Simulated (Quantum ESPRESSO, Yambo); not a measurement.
An input for Yambo 5.3.0 (AgRhO2 (R-3m)):

```
HF_and_locXC
gw0
dyson
ppa
em1d
rim_cut
RandQpts= 1000000
RandGvec= 1 RL
EXXRLvcs= 80 Ry
VXCRLvcs= 320 Ry
Chimod= "HARTREE"
% BndsRnXp
 1 | 88 |
%
NGsBlkXp= 8.5 Ry
% LongDrXp
 1 | 1 | 1 |
%
% GbndRnge
 1 | 88 |
%
DysSolver= "n"
ExtendOut
PPAPntXp= 27.21138 eV
% QPkrange
 13 | 13 | 23 | 26 |
 11 | 11 | 23 | 26 |
 1 | 1 | 23 | 26 |
%
```

```sh
OMP_NUM_THREADS=1 mpirun -n 4 yambo -F gw2.in -J gw2 -C gw2 > gw2.log
```

The stored states that it reads are on a 4×4×4 mesh. It takes space group R-3m (No. 166, trigonal). The conventional cell has a = 3.118 Å, b = 3.118 Å, c = 18.999 Å, α = 90.00°, β = 90.00°, γ = 120.00°. Ag has 2 O at 2.15 Å nearest. Nearest to Rh lie 6 O at 2.07 Å. Nearest to O lie 3 Rh at 2.07 Å and 1 Ag at 2.15 Å. Farther neighbours and most contacts between anions are not listed.

**Question.** How long will it take on 4 MPI ranks of Arm Neoverse V1, shared host, and how much memory?

It took 8.7 min; on shared hardware allow 4.3 min to 17 min. Peak host memory was 6.5 GiB.

The screening grows as filled bands × empty bands × pairs of k points, times the square of the screening basis for the matrix.

[Paths, hosts, dates, memory and timing lines, banners, echoed tables and standing remarks are left out of the program output.]

[Logs are printed without paths, hosts, clocks, repeated set-up lines and the standing remarks that a program may print on its own settings, such as how far it seeks lower states.]

[Runs of the session that timed out or met a known fault of the program may be left out.]

[Hosts, paths, dates, database ids (printed as entryN), source tags and the programs' standing remarks are cut or masked in the printed files.]

[This study's Quantum ESPRESSO runs used version 7.5.]
